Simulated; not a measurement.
# Preparing LaBr3 (P6_3/m) as a host crystal

Aim: the runs on the perfect crystal LaBr3 (P6_3/m) that a defect calculation needs first.

Main program and level: unnamed code; plane-wave PAW DFPT, PBEsol; dielectric tensors, Born charges and zone-centre modes of the host, in the first sound run; inputs show where later runs differ.

Most raw output is cut from this account.

## Step 1: The starting structure

The structure is hexagonal, space group P6_3/m (No. 176). The conventional cell has a = 7.941 Å, b = 7.941 Å, c = 4.439 Å, α = 90.00°, β = 90.00°, γ = 120.00°. Nearest to La lie 9 Br at 3.06 to 3.14 Å. Nearest to Br lie 3 La at 3.06 to 3.14 Å. Farther neighbours and most contacts between anions are not listed.

## Step 2: Dielectric tensors of the host

The response to a uniform electric field gives the electronic dielectric tensor.

The input, eps/input.yaml:

```yaml
crystal:
  lattice:
    - [7.9409962808, 2.85e-08, 0.0]
    - [-3.9704981651, 6.8771044963, 0.0]
    - [0.0, 0.0, 4.4392307723]
  atoms:
    - { symbol: La, position: [0.6666666667, 0.3333333333, 0.75] }
    - { symbol: La, position: [0.3333333333, 0.6666666667, 0.25] }
    - { symbol: Br, position: [0.6138261095, 0.7000071168, 0.75] }
    - { symbol: Br, position: [0.9138189927, 0.6138261095, 0.25] }
    - { symbol: Br, position: [0.3861738905, 0.2999928832, 0.25] }
    - { symbol: Br, position: [0.0861810073, 0.3861738905, 0.75] }
    - { symbol: Br, position: [0.2999928832, 0.9138189927, 0.75] }
    - { symbol: Br, position: [0.7000071168, 0.0861810073, 0.25] }
basis:
  ecutwfc: 420
hamiltonian:
  xc: pbesol
kpoints:
  mp_grid: { grid: [4, 4, 6] }
scf:
  occupations: { method: fixed }
  max_iter: 100
phonons:
  method: dfpt
  dielectric: true
  rigid_motions: translations
```

Launch:

```bash
$ dft run input.yaml --threads 8 --pin off --max-ram 17899MiB --backend cpu --events-out ev --progress --plain --runs-dir out
```

Wall time 1.7 min (8 threads of Arm Neoverse V1, shared host); peak memory 2.7 GiB; 13 min of CPU time.

Electronic dielectric tensor:

```
4.49 0.00 0.00
0.00 4.49 0.00
0.00 0.00 4.95
```

Static dielectric tensor:

```
 8.78  0.00  0.00
 0.00  8.78  0.00
 0.00  0.00 11.40
```

The principal values of the electronic dielectric tensor are 4.49, 4.49 and 4.95. The principal values of the static dielectric tensor are 8.78, 8.78 and 11.40.

## Step 3: Defect free supercell relaxed in its symmetry

This cell, the one that will hold the defects, is built from the relaxed host. Its coarser k-points can move the atoms a little, so it is relaxed from the symmetric sites, as the reference for the test of stability.

This step: plane-wave PAW DFT, PBEsol; relaxation of the defect-free supercell in its symmetry.

System of this step: LaBr3 (P6_3/m). The structure is hexagonal, space group P6_3/m (No. 176). The conventional cell has a = 7.941 Å, b = 7.941 Å, c = 4.439 Å, α = 90.00°, β = 90.00°, γ = 120.00°. Nearest to La lie 9 Br at 3.06 to 3.14 Å. Br has 3 La at 3.06 to 3.14 Å nearest. Nearest to Br lie 3 La at 3.06 to 3.14 Å. Br has 3 La at 3.06 to 3.14 Å nearest. Farther neighbours and most contacts between anions are not listed.

The input, pristine.symmetric/input.yaml:

```yaml
crystal:
  lattice:
    - [-3.9704981651, 6.8771044963, 4.4392307723]
    - [7.9409962808, 2.85e-08, 4.4392307723]
    - [7.9409962315, 13.7542090495, 0.0]
  atoms:
    - { symbol: La, position: [0.2083333333, 0.5416666667, 0.0625] }
    - { symbol: La, position: [0.7083333333, 0.0416666667, 0.3125] }
    - { symbol: La, position: [0.2916666667, 0.9583333333, 0.1875] }
    - { symbol: La, position: [0.7916666667, 0.4583333333, 0.4375] }
    - { symbol: Br, position: [0.4180905037, 0.3319094963, 0.1409583066] }
    - { symbol: Br, position: [0.9180905037, 0.8319094963, 0.3909583066] }
    - { symbol: Br, position: [0.4750035584, 0.7749964416, 0.0694112756] }
    - { symbol: Br, position: [0.9750035584, 0.2749964416, 0.3194112756] }
    - { symbol: Br, position: [0.0819094963, 0.1680905037, 0.1090416934] }
    - { symbol: Br, position: [0.5819094963, 0.6680905037, 0.3590416934] }
    - { symbol: Br, position: [0.0249964416, 0.7250035584, 0.1805887244] }
    - { symbol: Br, position: [0.5249964416, 0.2250035584, 0.4305887244] }
    - { symbol: Br, position: [0.1819130547, 0.5680869453, 0.365952969] }
    - { symbol: Br, position: [0.6819130547, 0.0680869453, 0.115952969] }
    - { symbol: Br, position: [0.3180869453, 0.9319130547, 0.384047031] }
    - { symbol: Br, position: [0.8180869453, 0.4319130547, 0.134047031] }
    - { symbol: La, position: [0.2083333333, 0.5416666667, 0.5625] }
    - { symbol: La, position: [0.7083333333, 0.0416666667, 0.8125] }
    - { symbol: La, position: [0.2916666667, 0.9583333333, 0.6875] }
    - { symbol: La, position: [0.7916666667, 0.4583333333, 0.9375] }
    - { symbol: Br, position: [0.4180905037, 0.3319094963, 0.6409583066] }
    - { symbol: Br, position: [0.9180905037, 0.8319094963, 0.8909583066] }
    - { symbol: Br, position: [0.4750035584, 0.7749964416, 0.5694112756] }
    - { symbol: Br, position: [0.9750035584, 0.2749964416, 0.8194112756] }
    - { symbol: Br, position: [0.0819094963, 0.1680905037, 0.6090416934] }
    - { symbol: Br, position: [0.5819094963, 0.6680905037, 0.8590416934] }
    - { symbol: Br, position: [0.0249964416, 0.7250035584, 0.6805887244] }
    - { symbol: Br, position: [0.5249964416, 0.2250035584, 0.9305887244] }
    - { symbol: Br, position: [0.1819130547, 0.5680869453, 0.865952969] }
    - { symbol: Br, position: [0.6819130547, 0.0680869453, 0.615952969] }
    - { symbol: Br, position: [0.3180869453, 0.9319130547, 0.884047031] }
    - { symbol: Br, position: [0.8180869453, 0.4319130547, 0.634047031] }
basis:
  ecutwfc: 420
  xc_grid: 2
hamiltonian:
  xc: pbesol
kpoints:
  mp_grid: { grid: [1, 1, 1] }
scf:
  occupations: { method: fermi_dirac, width: 0.01 }
  max_iter: 100
  lower_state_search: "off"
output:
  forces: true
relax:
  f_tol: 0.015
  max_steps: 60
  escape_saddle: false
checkpoint:
  write: "../pristine.symmetric.run"
  compress: false
  write_wavefunctions: false
  write_every: 100000
```

Elapsed: 5.8 s, on 8 threads; peak memory 0.94 GiB; 40 s of CPU time.

The steps of the relaxation:

| step | energy less that of the first step (eV) | largest force component (eV/Å) |
| --- | --- | --- |
| 1 | 0.0000 | 0.2736 |
| 2 | -0.1025 | 0.0421 |
| 3 | -0.1079 | 0.0120 |

The run keeps the 8 symmetry operations that it works with, so distortions that break them were not tested.

The atoms that moved most (Å):

| atom | dx | dy | dz | length |
| --- | --- | --- | --- | --- |
| La19 | -0.005 | 0.004 | -0.080 | 0.080 |
| La3 | -0.005 | 0.004 | -0.080 | 0.080 |
| La4 | -0.005 | 0.004 | -0.080 | 0.080 |
| La18 | 0.005 | -0.004 | 0.080 | 0.080 |
| La20 | -0.005 | 0.004 | -0.080 | 0.080 |
| La1 | 0.005 | -0.004 | 0.080 | 0.080 |
| La17 | 0.005 | -0.004 | 0.080 | 0.080 |
| La2 | 0.005 | -0.004 | 0.080 | 0.080 |

The relaxed structure:

```xyz
32
Lattice="-3.9705 6.8771 4.4392 7.9410 0.0000 4.4392 7.9410 13.7542 0.0000" Properties=species:S:1:pos:R:3 pbc="T T T"
La    3.9755    2.2885    3.4090
La    0.0050    9.1656    3.4090
La    7.9360    4.5886    5.4695
La    3.9655   11.4658    5.4695
Br    2.0812    4.8048    3.3015
Br    6.0517   11.6819    7.7407
Br    4.8271    4.2226    5.5877
Br    0.8567   11.0997    5.5877
Br    1.8893    2.0723    1.1378
Br    5.8598    8.9494    5.5770
Br    7.0843    2.6545    3.2907
Br    3.1138    9.5316    3.2907
Br    6.6856    6.2857    3.3083
Br   -1.2554    6.2857    3.3083
Br    9.1964    7.4686    5.5701
Br    1.2554    7.4686    5.5701
La    7.9460    9.1656    3.4090
La    3.9755   16.0427    3.4090
La   11.9065   11.4658    5.4695
La    7.9360   18.3429    5.4695
Br    6.0517   11.6819    3.3015
Br   10.0222   18.5590    7.7407
Br    8.7976   11.0997    5.5877
Br    4.8271   17.9768    5.5877
Br    5.8598    8.9494    1.1378
Br    9.8303   15.8265    5.5770
Br   11.0548    9.5316    3.2907
Br    7.0843   16.4087    3.2907
Br   10.6561   13.1628    3.3083
Br    2.7151   13.1628    3.3083
Br   13.1669   14.3457    5.5701
Br    5.2259   14.3457    5.5701
```

The relaxation ends 3.4 meV an atom lower, with a largest force component of 0.012 eV/Å.

## Step 4: Defect free supercell relaxed from displaced atoms

This step: plane-wave PAW DFT, PBEsol; relaxation of the defect-free supercell from random displacements, a test of the host's stability.

pristine.rattled/input.yaml, as its differences from pristine.symmetric/input.yaml of step 3:

```diff
@@ -53,6 +53,6 @@
   f_tol: 0.015
-  max_steps: 60
-  escape_saddle: false
+  max_steps: 120
+  random_displacement: { amplitude: 0.06, seed: 1440 }
 checkpoint:
-  write: "../pristine.symmetric.run"
+  write: "../pristine.rattled.run"
   compress: false
```

The job ended after 9.9 s (8 threads; peak memory 0.94 GiB).

Step by step:

| step | energy less that of the first step (eV) | largest force component (eV/Å) |
| --- | --- | --- |
| 1 | 0.0000 | 0.6965 |
| 2 | -0.2785 | 0.4914 |
| 3 | -0.3751 | 0.0678 |
| 4 | -0.3715 | 0.0718 |
| 5 | -0.3787 | 0.0146 |

Relaxation step 4 was tried and not accepted.

The atoms that moved most (Å, from the sites as typed, ahead of the random displacement, the mean shift of all atoms taken out):

| atom | dx | dy | dz | length |
| --- | --- | --- | --- | --- |
| La2 | 0.004 | -0.005 | 0.081 | 0.081 |
| La20 | 0.000 | 0.000 | -0.081 | 0.081 |
| La19 | -0.008 | 0.006 | -0.080 | 0.081 |
| La18 | 0.002 | -0.006 | 0.080 | 0.081 |
| La4 | -0.002 | 0.005 | -0.079 | 0.079 |
| La1 | 0.006 | -0.004 | 0.079 | 0.079 |
| La3 | -0.003 | 0.006 | -0.078 | 0.079 |
| La17 | 0.002 | -0.005 | 0.077 | 0.077 |

Final coordinates:

```xyz
32
Lattice="-3.9705 6.8771 4.4392 7.9410 0.0000 4.4392 7.9410 13.7542 0.0000" Properties=species:S:1:pos:R:3 pbc="T T T"
La    3.9799    2.2901    3.3993
La    0.0081    9.1659    3.4013
La    7.9422    4.5925    5.4617
La    3.9719   11.4689    5.4608
Br    2.0883    4.8077    3.2944
Br    6.0558   11.6853    7.7340
Br    4.8302    4.2245    5.5806
Br    0.8629   11.1021    5.5786
Br    1.8932    2.0754    1.1283
Br    5.8612    8.9520    5.5686
Br    7.0884    2.6558    3.2845
Br    3.1166    9.5342    3.2802
Br    6.6903    6.2864    3.3000
Br   -1.2495    6.2857    3.3036
Br    9.1967    7.4723    5.5609
Br    1.2604    7.4732    5.5618
La    7.9465    9.1665    3.3971
La    3.9766   16.0425    3.4007
La   11.9078   11.4692    5.4599
La    7.9446   18.3409    5.4593
Br    6.0550   11.6830    3.2893
Br   10.0261   18.5605    7.7323
Br    8.7992   11.1027    5.5761
Br    4.8316   17.9777    5.5781
Br    5.8628    8.9484    1.1268
Br    9.8328   15.8260    5.5678
Br   11.0581    9.5321    3.2830
Br    7.0896   16.4092    3.2805
Br   10.6612   13.1635    3.2956
Br    2.7191   13.1630    3.2988
Br   13.1694   14.3474    5.5609
Br    5.2303   14.3473    5.5604
```

The relaxation ends 12 meV an atom lower than the displaced start, with a largest force component of 0.015 eV/Å.

## Step 5: Host on a dense mesh

This step: plane-wave PAW DFT, PBEsol; single point of the defect-free host, a test of the k-point sampling.

System of this step: LaBr3 (P6_3/m). The structure is hexagonal, space group P6_3/m (No. 176). Conventional cell: a = 7.941 Å, b = 7.941 Å, c = 4.439 Å, α = 90.00°, β = 90.00°, γ = 120.00°. Nearest to La lie 9 Br at 3.06 to 3.14 Å. Nearest to Br lie 3 La at 3.06 to 3.14 Å. Farther neighbours and most contacts between anions are not listed.

dense/input.yaml, as its differences from eps/input.yaml of step 2:

```diff
@@ -16,2 +16,3 @@
   ecutwfc: 420
+  xc_grid: 2
 hamiltonian:
@@ -21,7 +22,9 @@
 scf:
-  occupations: { method: fixed }
+  occupations: { method: fermi_dirac, width: 0.01 }
   max_iter: 100
-phonons:
-  method: dfpt
-  dielectric: true
-  rigid_motions: translations
+  lower_state_search: "off"
+checkpoint:
+  write: "../dense.run"
+  compress: false
+  write_wavefunctions: false
+  write_every: 100000
```

The job ended after 1.3 s (8 threads; peak memory 0.86 GiB).

## Step 6: Defect free supercell at the zone centre

The supercell is run at the zone centre, to see how far that sampling misses the dense mesh.

System of this step: LaBr3 (P6_3/m). Symmetry: P6_3/m, No. 176, hexagonal system. Conventional cell: a = 7.941 Å, b = 7.941 Å, c = 4.439 Å, α = 90.00°, β = 90.00°, γ = 120.00°. Nearest to La lie 9 Br at 3.06 to 3.14 Å. Br has 3 La at 3.06 to 3.14 Å nearest. Nearest to Br lie 3 La at 3.06 to 3.14 Å. Br has 3 La at 3.06 to 3.14 Å nearest. Farther neighbours and most contacts between anions are not listed.

pristine.sampling_gamma/input.yaml, as its differences from pristine.rattled/input.yaml of step 4:

```diff
@@ -49,10 +49,4 @@
   lower_state_search: "off"
-output:
-  forces: true
-relax:
-  f_tol: 0.015
-  max_steps: 120
-  random_displacement: { amplitude: 0.06, seed: 1440 }
 checkpoint:
-  write: "../pristine.rattled.run"
+  write: "../pristine.sampling_gamma.run"
   compress: false
```

Run time: 2.2 s. Hardware: 8 threads; peak memory 0.94 GiB.

## Step 7: Defect free supercell at the quarter point

The supercell is run at one point off the zone centre, to see how far that sampling misses the dense mesh.

pristine.sampling_quarter/input.yaml, as its differences from pristine.sampling_gamma/input.yaml of step 6:

```diff
@@ -44,3 +44,3 @@
 kpoints:
-  mp_grid: { grid: [1, 1, 1] }
+  mp_grid: { grid: [1, 1, 1], shift: [0.25, 0.25, 0.25] }
 scf:
@@ -50,3 +50,3 @@
 checkpoint:
-  write: "../pristine.sampling_gamma.run"
+  write: "../pristine.sampling_quarter.run"
   compress: false
```

Run time: 2.5 s. Hardware: 8 threads; peak memory 1.3 GiB.

## Step 8: Outcome

```yaml
electronic_dielectric_constant: principal values (4.49, 4.49, 4.95)
static_dielectric_constant: principal values (8.78, 8.78, 11.40)
gap_on_the_k_mesh_of_the_response_run_pbesol: 3.13 eV
supercell_relaxed_in_its_symmetry_less_the_displaced_and_relaxed_one: 0.000 eV
energy_an_atom_at_the_zone_centre_alone_less_that_on_the_dense_mesh: 0.018 eV
energy_an_atom_at_one_point_at_less_that_on_the_dense_mesh: 0.001 eV
```

What this shows: Step 3: First to last step the energy falls by 0.108 eV; the largest move, 0.08 Å, is that of La19 and 7 other atoms alike. Judged within 0.08 Å, the space group went from P6_3/m to P-3. Step 4: The energy fell by 0.379 eV from the randomly displaced start; against the sites as typed, La2 ends farthest off, by 0.08 Å, once the mean shift is taken out. The displaced cell ends within 0.01 eV of the symmetric one relaxed in its symmetry; both have left the space group of the host as typed, so the structure that they share lies below it at these k-points. The k-mesh can miss the band edges, so this gap is an upper bound at this level. All at zero temperature.

[Logs are printed without paths, hosts, clocks, repeated set-up lines and the standing remarks that a program may print on its own settings, such as how far it seeks lower states.]

[Hosts, paths, dates, database ids (printed as entryN), source tags and the programs' standing remarks are cut or masked in the printed files.]

[Runs of the host that timed out are not shown.]

[For some hosts the program warned that the k-mesh of the response run may be too coarse for force constants and the static dielectric constant; such warnings are not always shown.]
